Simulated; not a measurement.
# CaC2 (C2/m): the host for defect calculations, part 2 of 3

Aim: the runs on the perfect crystal CaC2 (C2/m) that a defect calculation needs first.

Plane-wave PAW DFT, LDA; relaxation of the host's cell and atoms (the session's first sound run).

So far: The structure; Host cell relaxation; Primitive cell on a dense mesh.

### 4. Self-consistent run

This step: plane-wave PAW DFT, LDA; single point of the defect-free supercell, a test of its k-points.

System of this step: CaC2 (C2/m). The cell holds 48 atoms: 16 Ca and 32 C. Its edges and angles: a = 12.020 Å, b = 9.262 Å, c = 12.020 Å, α = 99.4°, β = 144.0°, γ = 94.8°.

The input, pristine.sampling/input.yaml:

```yaml
crystal:
  lattice:
    - [-9.0656858973, 3.7184501396, 6.9619458391]
    - [4.8525557168, -3.7184501396, 6.9571256495]
    - [9.0656858973, 3.7184501396, -6.9619458391]
  atoms:
    - { symbol: Ca, position: [0.1266874635, 0.0274753268, 0.4007878633] }
    - { symbol: Ca, position: [0.1266874635, 0.5274753268, 0.9007878633] }
    - { symbol: Ca, position: [0.3766874635, 0.2774753268, 0.9007878633] }
    - { symbol: Ca, position: [0.3766874635, 0.7774753268, 0.4007878633] }
    - { symbol: Ca, position: [0.6266874635, 0.0274753268, 0.9007878633] }
    - { symbol: Ca, position: [0.6266874635, 0.5274753268, 0.4007878633] }
    - { symbol: Ca, position: [0.8766874635, 0.2774753268, 0.4007878633] }
    - { symbol: Ca, position: [0.8766874635, 0.7774753268, 0.9007878633] }
    - { symbol: Ca, position: [0.1233125365, 0.2225246732, 0.0992121367] }
    - { symbol: Ca, position: [0.1233125365, 0.7225246732, 0.5992121367] }
    - { symbol: Ca, position: [0.3733125365, 0.4725246732, 0.5992121367] }
    - { symbol: Ca, position: [0.3733125365, 0.9725246732, 0.0992121367] }
    - { symbol: Ca, position: [0.6233125365, 0.2225246732, 0.5992121367] }
    - { symbol: Ca, position: [0.6233125365, 0.7225246732, 0.0992121367] }
    - { symbol: Ca, position: [0.8733125365, 0.4725246732, 0.0992121367] }
    - { symbol: Ca, position: [0.8733125365, 0.9725246732, 0.5992121367] }
    - { symbol: C, position: [0.0329444067, 0.07335508, 0.5404106733] }
    - { symbol: C, position: [0.0329444067, 0.57335508, 0.0404106733] }
    - { symbol: C, position: [0.2829444067, 0.32335508, 0.0404106733] }
    - { symbol: C, position: [0.2829444067, 0.82335508, 0.5404106733] }
    - { symbol: C, position: [0.5329444067, 0.07335508, 0.0404106733] }
    - { symbol: C, position: [0.5329444067, 0.57335508, 0.5404106733] }
    - { symbol: C, position: [0.7829444067, 0.32335508, 0.5404106733] }
    - { symbol: C, position: [0.7829444067, 0.82335508, 0.0404106733] }
    - { symbol: C, position: [0.2170555933, 0.17664492, 0.9595893267] }
    - { symbol: C, position: [0.2170555933, 0.67664492, 0.4595893267] }
    - { symbol: C, position: [0.4670555933, 0.42664492, 0.4595893267] }
    - { symbol: C, position: [0.4670555933, 0.92664492, 0.9595893267] }
    - { symbol: C, position: [0.7170555933, 0.17664492, 0.4595893267] }
    - { symbol: C, position: [0.7170555933, 0.67664492, 0.9595893267] }
    - { symbol: C, position: [0.9670555933, 0.42664492, 0.9595893267] }
    - { symbol: C, position: [0.9670555933, 0.92664492, 0.4595893267] }
    - { symbol: C, position: [0.0297128427, 0.2550396483, 0.2253268056] }
    - { symbol: C, position: [0.0297128427, 0.7550396483, 0.7253268056] }
    - { symbol: C, position: [0.2797128427, 0.0050396483, 0.2253268056] }
    - { symbol: C, position: [0.2797128427, 0.5050396483, 0.7253268056] }
    - { symbol: C, position: [0.5297128427, 0.2550396483, 0.7253268056] }
    - { symbol: C, position: [0.5297128427, 0.7550396483, 0.2253268056] }
    - { symbol: C, position: [0.7797128427, 0.0050396483, 0.7253268056] }
    - { symbol: C, position: [0.7797128427, 0.5050396483, 0.2253268056] }
    - { symbol: C, position: [0.2202871573, 0.4949603517, 0.7746731944] }
    - { symbol: C, position: [0.2202871573, 0.9949603517, 0.2746731944] }
    - { symbol: C, position: [0.4702871573, 0.2449603517, 0.7746731944] }
    - { symbol: C, position: [0.4702871573, 0.7449603517, 0.2746731944] }
    - { symbol: C, position: [0.7202871573, 0.4949603517, 0.2746731944] }
    - { symbol: C, position: [0.7202871573, 0.9949603517, 0.7746731944] }
    - { symbol: C, position: [0.9702871573, 0.2449603517, 0.2746731944] }
    - { symbol: C, position: [0.9702871573, 0.7449603517, 0.7746731944] }
basis:
  ecutwfc: 420
  xc_grid: 2
hamiltonian:
  xc: lda
kpoints:
  mp_grid: { grid: [1, 1, 1] }
scf:
  occupations: { method: fermi_dirac, width: 0.01 }
  max_iter: 80
```

On the command line:

```sh
> dft run input.yaml --threads 4 --pin off --max-ram 7536MiB --backend cpu --events-out ev --progress --plain --runs-dir out
```

Numbers of over 12 decimals in the logs are rounded to 6 here.

The program printed:

```text
[...]
Crystal: 48 atoms, lattice volume = 720.296 Å³
Basis set: ecut = 420 eV, 14103 PW (Γ), exchange–correlation on 162×128×162 points (8 copies of the dense FFT grid, shifted against one another)
Bands: 192, of which v1, the nominal top of the filled ones, is band 144 counted from 1 (143 counted from 0)
Symmetry: 32 space group operations
[...]
k-points: 1
[...]
SCF iter   1: F=—  HF=-36133.249009 eV  |F-HF|=—  |Δ(HF+E_count)|=         —  Δρ=7.35e-3  dr2=3.35e-1  ethr=1.77e-3  ⟨swp⟩=6.0  Hψ=762  notcnv=0  defer=16
[...]
SCF iter   7: F=-36133.129424 eV  HF=-36133.129424 eV  |F-HF|=1.22e-9  |Δ(HF+E_count)|=   1.72e-7  Δρ=1.82e-6  dr2=2.29e-8  ethr=2.50e-10  ⟨swp⟩=2.0  Hψ=298  notcnv=0
SCF 1 converged in 7 iterations: F = -36133.129424 eV  dr2 = 2.29e-8
[...]
SCF converged after 7 iterations
Free energy (F): -36133.129424 eV
[...]
Internal energy: -36133.129424 eV  (E = F + TS)
E sigma→0 (E₀):  -36133.129424 eV
Fermi energy:    6.058338 eV
[...]
```

It took 1.6 s on 4 threads of Intel Xeon Platinum 8488C (Sapphire Rapids), shared host; peak memory 0.79 GiB; 5.4 s of CPU time.

This step gave:

- energy over dense mesh: 0.01027 eV/atom

### 5. Defect free supercell relaxed from its symmetric sites

This cell, the one that will hold the defects, is built from the relaxed host. Its coarser k-points can move the atoms a little, so it is relaxed from the symmetric sites, as the reference for the test of stability.

This step: plane-wave PAW DFT, LDA; relaxation of the defect-free supercell from its symmetric sites.

pristine.symmetric/input.yaml, as its differences from pristine.sampling/input.yaml of step 4:

```diff
@@ -64 +64,12 @@
   max_iter: 80
+output:
+  forces: true
+relax:
+  f_tol: 0.01
+  max_steps: 60
+  escape_saddle: false
+checkpoint:
+  write: "../pristine.symmetric.run"
+  compress: false
+  write_wavefunctions: false
+  write_every: 100000
```

The program printed:

```text
[...]
Crystal: 48 atoms, lattice volume = 720.296 Å³
Basis set: ecut = 420 eV, 14103 PW (Γ), exchange–correlation on 162×128×162 points (8 copies of the dense FFT grid, shifted against one another)
Bands: 192, of which v1, the nominal top of the filled ones, is band 144 counted from 1 (143 counted from 0)
Symmetry: 32 space group operations
[...]
k-points: 1
[...]
SCF iter   1: F=—  HF=-36133.249008 eV  |F-HF|=—  |Δ(HF+E_count)|=         —  Δρ=7.35e-3  dr2=3.35e-1  ethr=1.77e-3  ⟨swp⟩=6.0  Hψ=762  notcnv=0  defer=16
[...]
SCF iter   6: F=-36133.129424 eV  HF=-36133.129424 eV  |F-HF|=5.78e-7  |Δ(HF+E_count)|=   5.11e-7  Δρ=9.19e-6  dr2=8.60e-7  ethr=8.68e-10  ⟨swp⟩=4.0  Hψ=548  notcnv=0
SCF 1 converged in 6 iterations: F = -36133.129424 eV  dr2 = 8.60e-7
[...]
relax step   1: F+E_penalty+E_count = -36133.12942378 eV  Δ(F+E_penalty+E_count) = +0.000e0 eV  max|allowed force component| = 3.815e-2 eV/Å  Δτ_max = 0.0000 Å  (6 SCF iters, dr2 threshold 2.50e-6 eV, accepted)
[...]
relax step   2: F+E_penalty+E_count = -36133.12869779 eV  Δ(F+E_penalty+E_count) = +7.260e-4 eV  max|allowed force component| = 6.944e-2 eV/Å  Δτ_max = 0.0151 Å  (6 SCF iters, rejected (line search))
SCF iter   1: F=—  HF=-36133.134217 eV  |F-HF|=—  |Δ(HF+E_count)|=         —  Δρ=8.11e-4  dr2=3.73e-3  ethr=1.39e-5  ⟨swp⟩=5.0  Hψ=390  notcnv=0  defer=43
[...]
SCF iter   5: F=-36133.133020 eV  HF=-36133.133020 eV  |F-HF|=1.92e-8  |Δ(HF+E_count)|=   1.74e-7  Δρ=3.30e-6  dr2=8.00e-8  ethr=3.47e-11  ⟨swp⟩=5.0  Hψ=549  notcnv=0
SCF 3 converged in 5 iterations: F = -36133.133020 eV  dr2 = 8.00e-8
relax step   3: F+E_penalty+E_count = -36133.13302021 eV  Δ(F+E_penalty+E_count) = -3.596e-3 eV  max|allowed force component| = 8.460e-3 eV/Å  Δτ_max = 0.0073 Å  (5 SCF iters, accepted)
SCF converged after 5 iterations
Free energy (F): -36133.133020 eV
[...]
Internal energy: -36133.133020 eV  (E = F + TS)
E sigma→0 (E₀):  -36133.133020 eV
Fermi energy:    6.057780 eV
[...]
--- Forces (eV/Å), atoms counted from 1 ---
  atom   1  Ca     0.00738755     0.00000000     0.00160552
  atom   2  Ca     0.00738755     0.00000000     0.00160552
  atom   3  Ca     0.00738755     0.00000000     0.00160552
  atom   4  Ca     0.00738755     0.00000000     0.00160552
  atom   5  Ca     0.00738755     0.00000000     0.00160552
  atom   6  Ca     0.00738755     0.00000000     0.00160552
  atom   7  Ca     0.00738755     0.00000000     0.00160552
  atom   8  Ca     0.00738755     0.00000000     0.00160552
  atom   9  Ca    -0.00738755    -0.00000000    -0.00160552
  atom  10  Ca    -0.00738755    -0.00000000    -0.00160552
  atom  11  Ca    -0.00738755    -0.00000000    -0.00160552
  atom  12  Ca    -0.00738755    -0.00000000    -0.00160552
  atom  13  Ca    -0.00738755    -0.00000000    -0.00160552
  atom  14  Ca    -0.00738755    -0.00000000    -0.00160552
  atom  15  Ca    -0.00738755    -0.00000000    -0.00160552
  atom  16  Ca    -0.00738755    -0.00000000    -0.00160552
  atom  17  C     -0.00419123    -0.00000000    -0.00082367
  atom  18  C     -0.00419123    -0.00000000    -0.00082367
  atom  19  C     -0.00419123    -0.00000000    -0.00082367
  atom  20  C     -0.00419123    -0.00000000    -0.00082367
  atom  21  C     -0.00419123    -0.00000000    -0.00082367
  atom  22  C     -0.00419123    -0.00000000    -0.00082367
  atom  23  C     -0.00419123    -0.00000000    -0.00082367
  atom  24  C     -0.00419123    -0.00000000    -0.00082367
  atom  25  C      0.00419123     0.00000000     0.00082367
  atom  26  C      0.00419123     0.00000000     0.00082367
  atom  27  C      0.00419123     0.00000000     0.00082367
  atom  28  C      0.00419123     0.00000000     0.00082367
  atom  29  C      0.00419123     0.00000000     0.00082367
  atom  30  C      0.00419123     0.00000000     0.00082367
  atom  31  C      0.00419123     0.00000000     0.00082367
  atom  32  C      0.00419123     0.00000000     0.00082367
  atom  33  C      0.00483866     0.00000000    -0.00846025
  atom  34  C      0.00483866     0.00000000    -0.00846025
  atom  35  C      0.00483866     0.00000000    -0.00846025
  atom  36  C      0.00483866     0.00000000    -0.00846025
  atom  37  C      0.00483866     0.00000000    -0.00846025
  atom  38  C      0.00483866     0.00000000    -0.00846025
  atom  39  C      0.00483866     0.00000000    -0.00846025
  atom  40  C      0.00483866     0.00000000    -0.00846025
  atom  41  C     -0.00483866    -0.00000000     0.00846025
  atom  42  C     -0.00483866    -0.00000000     0.00846025
  atom  43  C     -0.00483866    -0.00000000     0.00846025
  atom  44  C     -0.00483866    -0.00000000     0.00846025
  atom  45  C     -0.00483866    -0.00000000     0.00846025
  atom  46  C     -0.00483866    -0.00000000     0.00846025
  atom  47  C     -0.00483866    -0.00000000     0.00846025
  atom  48  C     -0.00483866    -0.00000000     0.00846025
  max |Σ_I F_I| component: 1.73e-17 eV/Å
--- Relaxed structure (3 steps of the walk, 2 accepted, 0 SCFs on fresh bases) ---
  F+E_penalty+E_count = -36133.13302021 eV   max|allowed force component| = 8.460e-3 eV/Å
  atoms:
    - { symbol: Ca, position: [0.126981, 0.028292, 0.401311] }
    - { symbol: Ca, position: [0.126981, 0.528292, 0.901311] }
    - { symbol: Ca, position: [0.376981, 0.278292, 0.901311] }
    - { symbol: Ca, position: [0.376981, 0.778292, 0.401311] }
    - { symbol: Ca, position: [0.626981, 0.028292, 0.901311] }
    - { symbol: Ca, position: [0.626981, 0.528292, 0.401311] }
    - { symbol: Ca, position: [0.876981, 0.278292, 0.401311] }
    - { symbol: Ca, position: [0.876981, 0.778292, 0.901311] }
    - { symbol: Ca, position: [0.123019, 0.221708, 0.098689] }
    - { symbol: Ca, position: [0.123019, 0.721708, 0.598689] }
    - { symbol: Ca, position: [0.373019, 0.471708, 0.598689] }
    - { symbol: Ca, position: [0.373019, 0.971708, 0.098689] }
    - { symbol: Ca, position: [0.623019, 0.221708, 0.598689] }
    - { symbol: Ca, position: [0.623019, 0.721708, 0.098689] }
    - { symbol: Ca, position: [0.873019, 0.471708, 0.098689] }
    - { symbol: Ca, position: [0.873019, 0.971708, 0.598689] }
    - { symbol: C, position: [0.032920, 0.073350, 0.540430] }
    - { symbol: C, position: [0.032920, 0.573350, 0.040430] }
    - { symbol: C, position: [0.282920, 0.323350, 0.040430] }
    - { symbol: C, position: [0.282920, 0.823350, 0.540430] }
    - { symbol: C, position: [0.532920, 0.073350, 0.040430] }
    - { symbol: C, position: [0.532920, 0.573350, 0.540430] }
    - { symbol: C, position: [0.782920, 0.323350, 0.540430] }
    - { symbol: C, position: [0.782920, 0.823350, 0.040430] }
    - { symbol: C, position: [0.217080, 0.176650, 0.959570] }
    - { symbol: C, position: [0.217080, 0.676650, 0.459570] }
    - { symbol: C, position: [0.467080, 0.426650, 0.459570] }
    - { symbol: C, position: [0.467080, 0.926650, 0.959570] }
    - { symbol: C, position: [0.717080, 0.176650, 0.459570] }
    - { symbol: C, position: [0.717080, 0.676650, 0.959570] }
    - { symbol: C, position: [0.967080, 0.426650, 0.959570] }
    - { symbol: C, position: [0.967080, 0.926650, 0.459570] }
    - { symbol: C, position: [0.029485, 0.254565, 0.225079] }
    - { symbol: C, position: [0.029485, 0.754565, 0.725079] }
    - { symbol: C, position: [0.279485, 0.004565, 0.225079] }
    - { symbol: C, position: [0.279485, 0.504565, 0.725079] }
    - { symbol: C, position: [0.529485, 0.254565, 0.725079] }
    - { symbol: C, position: [0.529485, 0.754565, 0.225079] }
    - { symbol: C, position: [0.779485, 0.004565, 0.725079] }
    - { symbol: C, position: [0.779485, 0.504565, 0.225079] }
    - { symbol: C, position: [0.220515, 0.495435, 0.774921] }
    - { symbol: C, position: [0.220515, 0.995435, 0.274921] }
    - { symbol: C, position: [0.470515, 0.245435, 0.774921] }
    - { symbol: C, position: [0.470515, 0.745435, 0.274921] }
    - { symbol: C, position: [0.720515, 0.495435, 0.274921] }
    - { symbol: C, position: [0.720515, 0.995435, 0.774921] }
    - { symbol: C, position: [0.970515, 0.245435, 0.274921] }
    - { symbol: C, position: [0.970515, 0.745435, 0.774921] }
```

Run time: 4.2 s. Hardware: 4 threads; peak memory 0.78 GiB; 14 s of CPU time.

The steps of the relaxation:

| step | energy less that of the first step (eV) | largest force component (eV/Å) |
| --- | --- | --- |
| 1 | 0.0000 | 0.0382 |
| 2 | 0.0007 | 0.0694 |
| 3 | -0.0036 | 0.0085 |

Relaxation step 2 was tried and not accepted.

Forces are held to the 32 operations that the run works with; a distortion that breaks them can't arise in this run.

[end of part 2 of 3]

[Logs are printed without paths, hosts, clocks, repeated set-up lines and the standing remarks that a program may print on its own settings, such as how far it seeks lower states.]

[Hosts, paths, dates, database ids (printed as entryN), source tags and the programs' standing remarks are cut or masked in the printed files.]

[Runs of the host that timed out are not shown.]

[For some hosts the program warned that the k-mesh of the response run may be too coarse for force constants and the static dielectric constant; such warnings are not always shown.]
